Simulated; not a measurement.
# F_i (4-fold void) in ZnF2 (P4_2/mnm), charge +1, part 2 of 2

Wanted: the geometry of F_i (4-fold void) at charge +1 in ZnF2 (P4_2/mnm), and the states that it brings. We take a cell of 72 host atoms with 1 F put in.

Plane-wave PAW DFT, PBEsol; relaxation and single points of a defect supercell at fixed charge in a uniform background.

So far: The structure; Relaxation, PBEsol.

## Step 2: Relaxation, PBEsol (continued)

Level of this step: plane-wave PAW DFT, PBEsol; relaxation of all atoms of a defect supercell at fixed charge in a uniform background.

Step by step:

| step | energy less that of the first step (eV) | largest force component (eV/Å) |
| --- | --- | --- |
| 1 | 0.0000 | 2.8328 |
| 2 | -1.6303 | 1.4187 |
| 3 | -2.4638 | 0.4505 |
| 4 | -2.7762 | 0.3838 |
| 5 | -2.9161 | 0.2576 |
| 6 | -3.0068 | 0.1232 |
| 7 | -3.0439 | 0.0676 |
| 8 | -3.0576 | 0.0404 |
| 9 | -3.0538 | 0.1685 |
| 10 | -3.0635 | 0.0459 |
| 11 | -3.0632 | 0.0691 |
| 12 | -3.0660 | 0.0175 |
| 13 | -3.0665 | 0.0219 |
| 14 | -3.0629 | 0.1081 |
| 15 | -3.0667 | 0.0082 |

Relaxation steps 9, 11, 14 were tried and not accepted.

The atoms that moved most (Å, from the sites as typed, ahead of the random displacement, the mean shift of all atoms taken out):

| atom | dx | dy | dz | length |
| --- | --- | --- | --- | --- |
| F27 | 0.810 | -0.485 | 0.611 | 1.125 |
| F73 | 0.307 | -0.782 | 0.273 | 0.884 |
| F66 | 0.255 | 0.226 | 0.101 | 0.355 |
| F24 | -0.259 | -0.067 | -0.154 | 0.309 |
| F28 | -0.151 | -0.236 | 0.092 | 0.295 |
| F4 | 0.123 | 0.171 | -0.067 | 0.221 |
| Zn2 | -0.101 | 0.052 | -0.057 | 0.128 |
| F57 | -0.095 | 0.033 | -0.051 | 0.113 |

The largest force component ends at 0.0082 eV/Å, within the tolerance of 0.02 eV/Å. The energy fell by 3.07 eV, counted from the randomly displaced start.

Neighbours of F73 at the end:

| atom | distance (Å) |
| --- | --- |
| Zn19 | 1.956 |
| F27 | 2.142 |
| Zn44 | 2.162 |
| F24 | 2.346 |
| F4 | 2.519 |
| Zn25 | 2.607 |
| F11 | 2.672 |
| F30 | 2.690 |

## Step 3: Levels and charges at this geometry

Defect states can disperse in a cell of this size, so the energy is taken again at a 2×2×2 shifted mesh, on the relaxed structure. This run also reports how far each state near the gap is spread.

The sampling is now a 2×2×2 shifted mesh.

Input file qp1.point/input.yaml:

```yaml
crystal:
  checkpoint: "../qp1.relax_smeared.run"
  host: checkpoint
total_charge: 1
basis:
  ecutwfc: 420
  xc_grid: 2
hamiltonian:
  xc: pbesol
kpoints:
  mp_grid: { grid: [2, 2, 2], shift: [0.5, 0.5, 0.5] }
scf:
  occupations: { method: fermi_dirac, width: 0.01 }
  max_iter: 60
output:
  forces: true
  eigenvalues: true
  charged_corrections:
    epsilon: [2.57, 2.57, 2.68]
    static_epsilon: [8.79, 8.79, 6.75]
    defect_position: [0.25, 0.0, 0.25]
  eigenstates: { localisation: true }
  populations: true
  band_densities: [{ bands: [v1, v1] }, { bands: [c1, c1] }]
  write_density: true
  write_potential: true
  volumetric_format: npy
  elf: true
checkpoint:
  read: "../qp1.relax_smeared.run"
  write: "../qp1.point.run"
  compress: false
  write_wavefunctions: false
  write_every: 100000
```

The run is started by

```
$ dft run input.yaml --threads 4 --pin off --max-ram 7536MiB --backend cpu --events-out ev --progress --plain --runs-dir out
```

Numbers of over 12 decimals in the logs are rounded to 6 here.

The program printed:

```text
[...]
crystal.checkpoint: the structure is that of <dir>, a `relax` run, at its step 15: its result, under pbesol at a charge of 1 e; 73 atoms read, 0 with a starting moment; crystal.structure_sha256 for this input is
[...]
Crystal: 73 atoms, lattice volume = 835.407 Å³
Basis set: ecut = 420 eV, 16327 PW (Γ), exchange–correlation on 128×128×128 points (8 copies of the dense FFT grid, shifted against one another)
Bands: 388, of which v1, the nominal top of the filled ones, is band 315 counted from 1 (314 counted from 0)
Symmetry: 1 space group operations
[...]
k-points: 4 of 8 (time reversal used)
[...]
Stability of the state it starts from, as read at its close in the unpolarized treatment: not read negative (Ritz values of 1 − χ₀K, real part plus size of imaginary part, from 1.4 to 1.5, by its mixing steps under no symmetry)
[...]
iter 1 solved again at ethr=5.79e-5 eV; its pass at ethr=3.10e-3 eV (dr2=3.65e-1 eV) is discarded
[...]
SCF iter  27: F=-117993.666694 eV  HF=-117993.666694 eV  |F-HF|=5.02e-8  |Δ(HF+E_count)|=   1.31e-8  Δρ=2.54e-6  dr2=5.46e-8  ethr=1.59e-11  ⟨swp⟩=6.0  Hψ=7695  notcnv=0
SCF 1 converged in 27 iterations: F = -117993.666694 eV  dr2 = 5.46e-8
[...]
SCF converged after 27 iterations
Free energy (F): -117993.666694 eV
[...]
Internal energy: -117993.637815 eV  (E = F + TS)
E sigma→0 (E₀):  -117993.652255 eV
Entropy (-TS):   -0.028879 eV (-0.396 meV/atom)
Fermi energy:    3.479162 eV
[...]
--- Forces (eV/Å), atoms counted from 1 ---
  atom   1  Zn    -0.00201338    -0.00699195     0.01395986
  atom   2  Zn    -0.01685241     0.00425225     0.01961302
  [... 1 atom left out ...]
  atom   4  F      0.00659899    -0.00135398    -0.02038438
  [... 3 atoms left out ...]
  atom   8  Zn    -0.01392235     0.00114297    -0.02050693
  [... 1 atom left out ...]
  atom  10  F      0.00665033    -0.00677723    -0.00326518
  atom  11  F     -0.01166560    -0.01180177     0.00071946
  [... 7 atoms left out ...]
  atom  19  Zn     0.02341253     0.00460997     0.02745514
  [... 4 atoms left out ...]
  atom  24  F     -0.02263567     0.00743704    -0.00064628
  [... 5 atoms left out ...]
  atom  30  F     -0.02656106     0.02299157     0.01224843
  [... 13 atoms left out ...]
  atom  44  Zn     0.00824555     0.02200165     0.00320145
  [... 28 atoms left out ...]
  atom  73  F      0.02195134     0.03158189    -0.00281751
  max |Σ_I F_I| component: 8.88e-6 eV/Å
[...]
F Makov-Payne    = n/a  (the rows are of the electrons' constant alone; dft place-levels tells what screens the charge)
[...]
--- Band table (eV) ---
[...]
[... further k-points left out ...]
--- Löwdin populations: 73 sites ---
  site symbol       q [e]
     0     Zn     10.4368
     1     Zn     10.4210
  [... 1 atom left out ...]
     3      F      7.6807
  [... 3 atoms left out ...]
     7     Zn     10.4464
  [... 1 atom left out ...]
     9      F      7.6887
    10      F      7.6872
  [... 7 atoms left out ...]
    18     Zn     10.4420
  [... 4 atoms left out ...]
    23      F      7.6517
  [... 5 atoms left out ...]
    29      F      7.6901
  [... 13 atoms left out ...]
    43     Zn     10.4443
  [... 28 atoms left out ...]
    72      F      7.5490
  spilling = 0.004883 (of n_electrons = 630.000000)
--- Band densities, each state counted as filled ---
  window                                       electrons  max residual (eV)  cut levels
  bands: [v1, v1]                               2.000000             2.4e-9           0
  bands: [c1, c1]                               2.000000             2.4e-8           0
```

It took 4.9 min on 4 threads of Arm Neoverse V1, shared host; peak memory 5.2 GiB; 19 min of CPU time.

Under PBEsol at a 2×2×2 shifted mesh the largest force component on this structure is 0.05 eV/Å.

States next to the filling edge at the first k-point, on the run's own zero (eigenstates.tsv). The participation number counts the atoms that a state is spread over, of 73; bands count from 0.

| spin | band | energy (eV) | occupation | participation | largest share on | share |
| --- | --- | --- | --- | --- | --- | --- |
| both | 310 | 3.366 | 2.00 | 51.2 | F27 | 0.05 |
| both | 311 | 3.384 | 2.00 | 54.9 | Zn55 | 0.04 |
| both | 312 | 3.431 | 1.98 | 53.2 | F27 | 0.05 |
| both | 313 | 3.462 | 1.70 | 39.1 | F27 | 0.08 |
| both | 314 | 3.472 | 1.33 | 52.2 | F27 | 0.04 |
| both | 315 | 3.491 | 0.46 | 17.5 | F27 | 0.15 |
| both | 316 | 7.796 | 0.00 | 69.7 | Zn26 | 0.02 |
| both | 317 | 9.086 | 0.00 | 46.7 | Zn14 | 0.04 |
| both | 318 | 9.110 | 0.00 | 46.8 | Zn26 | 0.04 |
| both | 319 | 9.211 | 0.00 | 68.7 | Zn67 | 0.02 |
| both | 320 | 10.012 | 0.00 | 66.5 | Zn56 | 0.03 |

Valence electrons by atom (Löwdin), nearest atoms first, with the excess over far atoms of the same element, which can also hold differences between inequivalent host sites (the log counts sites from 0):

| atom | distance from the centre (Å) | electrons | excess |
| --- | --- | --- | --- |
| F73 | 0.88 | 7.549 | -0.139 |
| F11 | 1.95 | 7.687 | -0.001 |
| F4 | 2.09 | 7.681 | -0.007 |
| F24 | 2.17 | 7.652 | -0.036 |
| Zn44 | 2.41 | 10.444 | 0.005 |
| Zn8 | 2.45 | 10.446 | 0.007 |
| Zn19 | 2.48 | 10.442 | 0.003 |
| Zn1 | 2.51 | 10.437 | -0.002 |

Valence density in the bc plane at fractional x = 0.250, through the centre, with atoms of Zn and F within 0.45 Å of it. It is the smooth field of the valence electrons, not physical close to the nuclei.

Values in e/Å³, 13 rows by 16 columns, each cell a mean:
```
 0  0  0  0  0  0  0  0  0  0  0  0  0  0  0  0
 0  0  0  5 10  1  0  0  0  0  0  4 10  1  0  0
 0  0  0  6 12  1  0  0  0  0  0  5 14  1  0  0
 0  0  0  0  0  0  0  0  0  0  0  0  0  0  0  0
 0  0  0  0  0  0  0  0  0  0  0  0  0  0  0  0
 0  0  0  2  3  0  0  0  0  0  0  2  3  0  0  0
 0  0  0  8 20  1  0  0  0  0  0  9 19  1  0  0
 0  0  0  1  1  0  0  0  0  0  0  1  1  0  0  0
 0  0  0  0  0  0  0  0  0  0  0  0  0  0  2  1
 0  0  0  0  1  0  0  0  0  0  0  0  1  1  4  3
 0  0  0  8 19  1  0  0  0  0  0  7 16  1  0  0
 0  0  0  2  5  0  0  0  0  0  0  3  6  1  0  0
 0  0  0  0  0  0  0  0  0  0  0  0  0  0  0  0
```
Columns run along b (9.4 Å), rows up along c (9.4 Å). Atoms in or near the plane, at fractional coordinates: Zn at (0.25, 0.16), Zn at (0.25, 0.50), Zn at (0.25, 0.83), Zn at (0.75, 0.16), Zn at (0.75, 0.50), Zn at (0.75, 0.83), F at (0.92, 0.28).

ELF in the bc plane at fractional x = 0.250, through the centre, with atoms of Zn and F within 0.45 Å of it. It is the smooth field of the valence electrons, not physical close to the nuclei.

Ten even steps from '0' (0.00) to '9' (0.81), each cell a mean:
```
00244201365200035520135420
00011111122000001111111100
00001100110000000110011000
00001000110000000100001000
00001000110000000100011000
00001111110000000111111000
00122111232000012211123310
00355201464100025520136520
00244201343100014420135420
00011111111000001111111100
00001100110000000110011000
00001000010000000100001000
00001000110000000100011000
00001111110000000111110000
00022111232100013311101342
20144201465200036641016998
50134201354200025531039999
60011111111000001111138999
30001100110000000110014898
00001000010000000100001343
00001000110000000100011000
00001111110000000110111000
00132111233100012211112210
00355201476300036520146520
```
Columns run along b (9.4 Å), rows up along c (9.4 Å). Atoms in or near the plane, at fractional coordinates: Zn at (0.25, 0.16), Zn at (0.25, 0.50), Zn at (0.25, 0.83), Zn at (0.75, 0.16), Zn at (0.75, 0.50), Zn at (0.75, 0.83), F at (0.92, 0.28).

Electrostatic potential energy in the bc plane at fractional x = 0.250, through the centre, with atoms of Zn and F within 0.45 Å of it. With pseudopotentials it is smooth inside the atoms' cores, unlike the true potential.

Ten even steps from '0' (-34 eV) to '9' (12 eV), each cell a mean:
```
99999888999999999988899999
99998756899999999876689999
99996211489999999731148999
99985100279999998510026999
99985100379999998610027999
99997533689999999852358999
99999878899999999987789999
99999999999999999999999999
99999988999999999988899999
99998766799999999875689999
99997311489999999731148999
99985100279999998510027999
99986100379999998510037999
99998533689999999753368999
99999877899999999987889999
99999999999999999999999769
99999988999999999998996105
99998766899999999876786004
99997311489999999741257658
99985100269999998510027999
99986100279999998510027999
99998533689999999742258999
99999878899999999887789999
99999999999999999999999999
```
Columns run along b (9.4 Å; values clipped at the 3rd and 97th percentile), rows up along c (9.4 Å). Atoms in or near the plane, at fractional coordinates: Zn at (0.25, 0.16), Zn at (0.25, 0.50), Zn at (0.25, 0.83), Zn at (0.75, 0.16), Zn at (0.75, 0.50), Zn at (0.75, 0.83), F at (0.92, 0.28).

From the caveats of place-levels on the PBEsol run of this state at a 2×2×2 shifted mesh, each cut to its opening words:

- charge +1: it parts from the run at its places by a charge that spreads by about 2.1 Å along one vector (1.6 Å or more is wide), by the spins about the atoms, where the [...]
- charge +1: its alignment with the host at atomic sites is doubtful: a part of the defect, F at [0.4341, 0.7972, 0.3982], stands 2.94 Å off the defect's place or the [...]
- charge +1: its alignment with the host at atomic sites is doubtful: the mean over the far sites moves by +0.0859 eV from their farther parts to their nearer, more than [...]
- charge +1: its displacements don't fall off away from the defect: farther atoms stand 0.038 Å off the host's places

## Step 4: What came out

```json
{"charge": "+1", "total moment": "none, the run has no spin polarisation", "energy over the lowest state of this charge, uncorrected": "0.17 eV", "energy gained in the first finished relaxation of this state as set up": "3.07 eV, from the start as set up", "largest displacement from the places given at the start": "1.13 Å", "neighbours of F73": "Zn 1.96, F 2.14, Zn 2.16, F 2.35, F 2.52, Zn 2.61 Å", "states at the filling edge": "filled in part"}
```

In words: At charge +1 the cell relaxes by 3.07 eV from its start (a figure that depends in part on that start) in its first finished relaxation; after the last one (PBEsol) atoms stand up to 1.13 Å from the places given at the start. place-levels (PBEsol) holds charge +1 at 2 μB (lowest) and 0 μB (0.11 eV over the lowest), and puts (+1/0) at 0.00 eV (with band filling) above the valence top, with a gap of 3.45 eV. Another run of this charge, with another spin or start, lies 0.17 eV lower under PBEsol at a 2×2×2 shifted mesh, a margin that sampling or further relaxation can turn. The energy fell by 3.067 eV from the randomly displaced start; against the sites as typed, F27 ends farthest off, by 1.13 Å, once the mean shift is taken out. F73 ends 0.88 Å from where it was put, so the defect's name tells the start alone. Under PBEsol at a 2×2×2 shifted mesh, some levels at the filling edge are filled in part, under a smearing of 0.01 eV. Fixed occupations did not converge here, and a width of 0.01 eV did. What this leaves open: PBEsol makes the gap too small and tends to spread out bound carriers.

[Logs are printed without paths, hosts, clocks, repeated set-up lines and the standing remarks that a program may print on its own settings, such as how far it seeks lower states.]

[Hosts, paths, dates, database ids (printed as entryN), source tags and the programs' standing remarks are cut or masked in the printed files.]

[A defect's name tells the site on which it was built; relaxed atoms can leave that site.]

[For some hosts the program warned that the k-mesh of the response run may be too coarse for force constants and the static dielectric constant; such warnings are not shown here.]
